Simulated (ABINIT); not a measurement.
# Mg2Si (Fm-3m): G0W0 with ABINIT, start to end

Wanted: ground state, empty states, screening and self-energy for Mg2Si (Fm-3m).

Main program and level: ABINIT 10.8.3; LDA and many-body steps on it, plane waves.

## Step 1: Starting point

Symmetry: Fm-3m, No. 225, cubic system. The conventional cell has a = 6.350 Å, b = 6.350 Å, c = 6.350 Å, α = 90.00°, β = 90.00°, γ = 90.00°. Mg has 4 Si at 2.75 Å nearest. Nearest to Si lie 8 Mg at 2.75 Å. Farther neighbours are not listed.

The cell and positions come from the Crystallography Open Database and are kept as given unless a step says otherwise.

## Step 2: Ground state

This step: ABINIT 10.8.3; DFT, LDA, plane waves, norm-conserving pseudopotentials.

The ground-state density comes first.

Input file run.abi:

```
acell 3*1.0 Angstrom
rprim 
  -0.000000000000 3.175000000000 3.175000000000
  3.175000000000 -0.000000000000 3.175000000000
  3.175000000000 3.175000000000 -0.000000000000
ntypat 2
znucl 12 14
natom 3
typat 1 1 2
xred 
  0.250000000000 0.250000000000 0.250000000000
  0.750000000000 0.750000000000 0.750000000000
  0.000000000000 0.000000000000 0.000000000000
pp_dirpath "pseudos"
pseudos "Mg.upf, Si.upf"
ecut 38
ngkpt 6 6 6
nshiftk 1
shiftk 0 0 0
kptopt 1
chksymbreak 0
nband 17
occopt 1
tolvrs 1e-10
nstep 60
prtwf 0
indata_prefix "in"
outdata_prefix "out"
tmpdata_prefix "tmp"
```

Run with:

```bash
> OMP_NUM_THREADS=1 mpirun -n 4 abinit run.abi > log
```

Numbers of over 12 decimals in the logs are rounded to 6 here.

The program printed:

```text
.Version 10.8.3 of ABINIT. v10.8.2 released Aug 2026.

 Symmetries : space group Fm -3 m (#225); Bravais cF (face-center cubic)
================================================================================
 Values of the parameters that define the memory need of the present run
     intxc =       0    ionmov =       0      iscf =       7    lmnmax =       6
     lnmax =       6     mgfft =      48  mpssoang =       3    mqgrid =    3001
     natom =       3  nloc_mem =       1    nspden =       1   nspinor =       1
    nsppol =       1      nsym =      48    n1xccc =    2501    ntypat =       2
    occopt =       1   xclevel =       1
-    mband =          17        mffmem =           1         mkmem =           4
       mpw =        4852          nfft =      110592          nkpt =          16
================================================================================
  Rough estimation (10% accuracy) of disk space for files :
================================================================================

--------------------------------------------------------------------------------
------------- Echo of variables that govern the present computation ------------
--------------------------------------------------------------------------------
 -outvars: echo values of preprocessed input variables --------
            acell      1.8897261259E+00  1.8897261259E+00  1.8897261259E+00 Bohr

      chksymbreak           0
             ecut      3.80000000E+01 Hartree
-          fftalg         312

              ixc       -1012
              kpt      0.00000000E+00  0.00000000E+00  0.00000000E+00
                       1.66666667E-01  0.00000000E+00  0.00000000E+00
                       3.33333333E-01  0.00000000E+00  0.00000000E+00
                       5.00000000E-01  0.00000000E+00  0.00000000E+00
                       1.66666667E-01  1.66666667E-01  0.00000000E+00
                       3.33333333E-01  1.66666667E-01  0.00000000E+00
                       5.00000000E-01  1.66666667E-01  0.00000000E+00
                      -3.33333333E-01  1.66666667E-01  0.00000000E+00
                      -1.66666667E-01  1.66666667E-01  0.00000000E+00
   [... 5 further rows ...]
                      -3.33333333E-01  3.33333333E-01  1.66666667E-01
                      -3.33333333E-01  5.00000000E-01  1.66666667E-01
         kptrlatt        6    0    0      0    6    0      0    0    6
          kptrlen      5.09106738E+01
P           mkmem           4
            natom           3
            nband          17
            ngfft          48      48      48
             nkpt          16
            nstep          60
             nsym          48
           ntypat           2
              occ      2.000000  2.000000  2.000000  2.000000  2.000000  2.000000
                       2.000000  2.000000  2.000000  2.000000  2.000000  2.000000
                       0.000000  0.000000  0.000000  0.000000  0.000000
            prtwf           0
            rprim     -0.0000000000E+00  3.1750000000E+00  3.1750000000E+00
[...]
spgroup         225

           tolvrs      1.00000000E-10

             xred      2.5000000000E-01  2.5000000000E-01  2.5000000000E-01
[...]
znucl       12.00000   14.00000

================================================================================

 chkinp: Checking input parameters for consistency.

================================================================================
== DATASET  1 ==================================================================
-   mpi_nproc: 4, omp_nthreads: 1 (-1 if OMP is not activated)

--- !DatasetInfo
iteration_state: {dtset: 1, }
dimensions: {natom: 3, nkpt: 16, mband: 17, nsppol: 1, nspinor: 1, nspden: 1, mpw: 4852, }
cutoff_energies: {ecut:  38.0, pawecutdg:  -1.0, }
electrons: {nelect:   2.40000000E+01, charge:   0.00000000E+00, occopt:   1.00000000E+00, tsmear:   1.00000000E-02, }

 Real(R)+Recip(G) space primitive vectors, cartesian coordinates (Bohr,Bohr^-1):
 R(1)=  0.0000000  5.9998804  5.9998804  G(1)= -0.0833350  0.0833350  0.0833350
 R(2)=  5.9998804  0.0000000  5.9998804  G(2)=  0.0833350 -0.0833350  0.0833350
 R(3)=  5.9998804  5.9998804  0.0000000  G(3)=  0.0833350  0.0833350 -0.0833350
 Unit cell volume ucvol=  4.3197418E+02 bohr^3
 Angles (23,13,12)=  6.00000000E+01  6.00000000E+01  6.00000000E+01 degrees

 getcut: wavevector=  0.0000  0.0000  0.0000  ngfft=  48  48  48
         ecut(hartree)=     38.000   => boxcut(ratio)=   2.03858

--- Pseudopotential description ------------------------------------------------
- Mg Generated using ONCVPSP code by D. R. Hamann
- 12.00000  10.00000  180309                  znucl, zion, pspdat
12 -1012 1 -1 1510                            pspcod,pspxc,lmax,lloc,mmax
     nproj     2     2     0
  pspatm : epsatm=    9.23542517
         --- l  ekb(1:nproj) -->
[...]
pspatm: atomic psp has been read  and splines computed

- Si Generated using ONCVPSP code by D. R. Hamann
- 14.00000   4.00000  180309                  znucl, zion, pspdat
12 -1012 2 -1 1510                            pspcod,pspxc,lmax,lloc,mmax
     nproj     2     2     2
  pspatm : epsatm=    6.67003958
         --- l  ekb(1:nproj) -->
[...]
pspatm: atomic psp has been read  and splines computed

   6.03381358E+02                                ecore*ucvol(ha*bohr**3)
--------------------------------------------------------------------------------

_setup2: Arith. and geom. avg. npw (full set) are    4834.755    4834.745

================================================================================

--- !BeginCycle
iteration_state: {dtset: 1, }
solver: {iscf: 7, nstep: 60, nline: 4, wfoptalg: 0, }
tolerances: {tolvrs: 1.00E-10, }

     iter   Etot(hartree)      deltaE(h)  residm     vres2
 ETOT  1  -122.74967293536    -1.227E+02 2.287E-01 2.368E+02
 ETOT  2  -122.83832511976    -8.865E-02 7.790E-03 2.607E+00
 ETOT  3  -122.83866906125    -3.439E-04 1.057E-03 7.985E-02
 ETOT  4  -122.83867795512    -8.894E-06 1.941E-04 1.214E-02
 ETOT  5  -122.83867930859    -1.353E-06 1.080E-04 8.765E-04
 ETOT  6  -122.83867938407    -7.548E-08 4.510E-05 1.527E-05
 ETOT  7  -122.83867938695    -2.882E-09 3.444E-05 2.852E-07
 ETOT  8  -122.83867938704    -8.606E-11 3.728E-05 1.236E-09
 ETOT  9  -122.83867938704    -7.532E-13 2.664E-05 1.435E-11

 At SCF step    9       vres2   =  1.44E-11 < tolvrs=  1.00E-10 =>converged.

 Cartesian components of stress tensor (hartree/bohr^3)
  sigma(1 1)=  9.82058093E-05  sigma(3 2)=  0.00000000E+00
  sigma(2 2)=  9.82058093E-05  sigma(3 1)=  0.00000000E+00
  sigma(3 3)=  9.82058093E-05  sigma(2 1)=  0.00000000E+00

--- !ResultsGS
iteration_state: {dtset: 1, }
comment   : Summary of ground state results
lattice_vectors:
- [ -0.0000000,   5.9998804,   5.9998804, ]
- [  5.9998804,  -0.0000000,   5.9998804, ]
- [  5.9998804,   5.9998804,  -0.0000000, ]
lattice_lengths: [   8.48511,    8.48511,    8.48511, ]
lattice_angles: [ 60.000,  60.000,  60.000, ] # degrees, (23, 13, 12)
lattice_volume:   4.3197418E+02
convergence: {deltae: -7.532E-13, res2:  1.435E-11, residm:  2.664E-05, diffor: null, }
etotal    :  -1.22838679E+02
entropy   :   0.00000000E+00
fermie    :   1.51242245E-01
cartesian_stress_tensor: # hartree/bohr^3
- [  9.82058093E-05,   0.00000000E+00,   0.00000000E+00, ]
- [  0.00000000E+00,   9.82058093E-05,   0.00000000E+00, ]
- [  0.00000000E+00,   0.00000000E+00,   9.82058093E-05, ]
pressure_GPa:  -2.8893E+00
xred      :
- [  2.5000E-01,   2.5000E-01,   2.5000E-01, Mg]
- [  7.5000E-01,   7.5000E-01,   7.5000E-01, Mg]
- [  0.0000E+00,   0.0000E+00,   0.0000E+00, Si]
cartesian_forces: # hartree/bohr
- [ -0.00000000E+00,  -0.00000000E+00,  -0.00000000E+00, ]
- [ -0.00000000E+00,  -0.00000000E+00,  -0.00000000E+00, ]
- [ -0.00000000E+00,  -0.00000000E+00,  -0.00000000E+00, ]
force_length_stats: {min:   0.00000000E+00, max:   0.00000000E+00, mean:   0.00000000E+00, }

 Integrated electronic density in atomic spheres:
 ------------------------------------------------
 Atom  Sphere_radius  Integrated_density
[...]
2        2.00000          8.30976711
    3        2.00000          1.75481209
================================================================================

 ----iterations are completed or convergence reached----

 Mean square residual over all n,k,spin=   13.321E-08; max=  26.641E-06
 reduced coordinates (array xred) for    3 atoms
       0.250000000000      0.250000000000      0.250000000000
       0.750000000000      0.750000000000      0.750000000000
       0.000000000000      0.000000000000      0.000000000000
 rms dE/dt=  0.0000E+00; max dE/dt=  0.0000E+00; dE/dt below (all hartree)
    1       0.000000000000      0.000000000000      0.000000000000
    2       0.000000000000      0.000000000000      0.000000000000
    3       0.000000000000      0.000000000000      0.000000000000

 cartesian coordinates (angstrom) at end:
    1      1.587500     1.587500     1.587500
    2      4.762500     4.762500     4.762500
    3      0.000000     0.000000     0.000000

 cartesian forces (hartree/bohr) at end:
    1     -0.000000    -0.000000    -0.000000
    2     -0.000000    -0.000000    -0.000000
    3     -0.000000    -0.000000    -0.000000
 frms,max,avg= 0.0000000E+00 0.0000000E+00   0.000E+00  0.000E+00  0.000E+00 h/b

 cartesian forces (eV/Angstrom) at end:
    1     -0.000000    -0.000000    -0.000000
    2     -0.000000    -0.000000    -0.000000
    3     -0.000000    -0.000000    -0.000000
 frms,max,avg= 0.0000000E+00 0.0000000E+00   0.000E+00  0.000E+00  0.000E+00 e/A
 length scales=  1.889726125908  1.889726125908  1.889726125908 bohr
              =  1.000000000000  1.000000000000  1.000000000000 angstroms
 prteigrs : about to open file out_EIG
 Fermi (or HOMO) energy (hartree) =   0.15124   Average Vxc (hartree)=  -0.33530
 Eigenvalues (hartree) for nkpt=  16  k points:
 kpt#   1, nband= 17, wtk=  0.00463, kpt=  0.0000  0.0000  0.0000 (reduced coord)
  -2.61725   -2.61713   -1.42045   -1.42045   -1.42045   -1.41991   -1.41991   -1.41991
  -0.18449    0.15124    0.15124    0.15124    0.21421    0.24327    0.24327    0.24327
   0.35997
 prteigrs : prtvol=0 or 1, do not print more k-points.

--- !EnergyTerms
iteration_state     : {dtset: 1, }
comment             : Components of total free energy in Hartree
kinetic             :  6.91342167961719E+01
hartree             :  4.60548493952143E+01
xc                  : -1.69258740825852E+01
Ewald energy        : -5.56922155105873E+01
psp_core            :  1.39679959885084E+00
local_psp           : -1.31123696833567E+02
non_local_psp       : -3.56827587505350E+01
total_energy        : -1.22838679387037E+02
total_energy_eV     : -3.34261075074689E+03
band_energy         : -2.73982894186019E+01

 Cartesian components of stress tensor (hartree/bohr^3)
  sigma(1 1)=  9.82058093E-05  sigma(3 2)=  0.00000000E+00
  sigma(2 2)=  9.82058093E-05  sigma(3 1)=  0.00000000E+00
  sigma(3 3)=  9.82058093E-05  sigma(2 1)=  0.00000000E+00

-Cartesian components of stress tensor (GPa)         [Pressure= -2.8893E+00 GPa]
- sigma(1 1)=  2.88931466E+00  sigma(3 2)=  0.00000000E+00
- sigma(2 2)=  2.88931466E+00  sigma(3 1)=  0.00000000E+00
- sigma(3 3)=  2.88931466E+00  sigma(2 1)=  0.00000000E+00

== END DATASET(S) ==============================================================
================================================================================

 -outvars: echo values of variables after computation  --------
           etotal     -1.2283867939E+02
            nband          17
             nkpt          16
          spgroup         225
 [... the other variables as echoed above ...]

 Calculation completed.
```

Elapsed: 11 s, on 4 MPI ranks of Arm Neoverse V1, shared host; peak memory 0.34 GiB.

Numbers from this step:

- total energy: -3342.6108 eV
- gap: 0.1581 eV
- k of the valence top: 0, 0, 0
- k of the conduction bottom: 0.5, 0.5, 0
- least direct gap: 1.714 eV
- pressure: -2.889 GPa

The gap is indirect, with the least direct gap 1.56 eV higher.

The cutoff was set for levels, not for stress, so the pressure can be off by some GPa.

[end of part 1 of 3]

[Paths, hosts, dates, memory and timing lines, banners, echoed tables and standing remarks are left out of the program output.]

[Logs are printed without paths, hosts, clocks, repeated set-up lines and the standing remarks that a program may print on its own settings, such as how far it seeks lower states.]

[Runs of the session that timed out or met a known fault of the program may be left out.]

[Hosts, paths, dates, database ids (printed as entryN), source tags and the programs' standing remarks are cut or masked in the printed files.]

[G0W0 gaps are taken among the corrected bands and points alone; a level outside them can change the order at an edge.]

[Where the unnamed code stands beside ABINIT at settings called matched, ABINIT's density can come from a denser mesh and the files from another edition; pairs whose starting gaps differed by over 0.03 eV were left out, so agreement reads better than it is.]
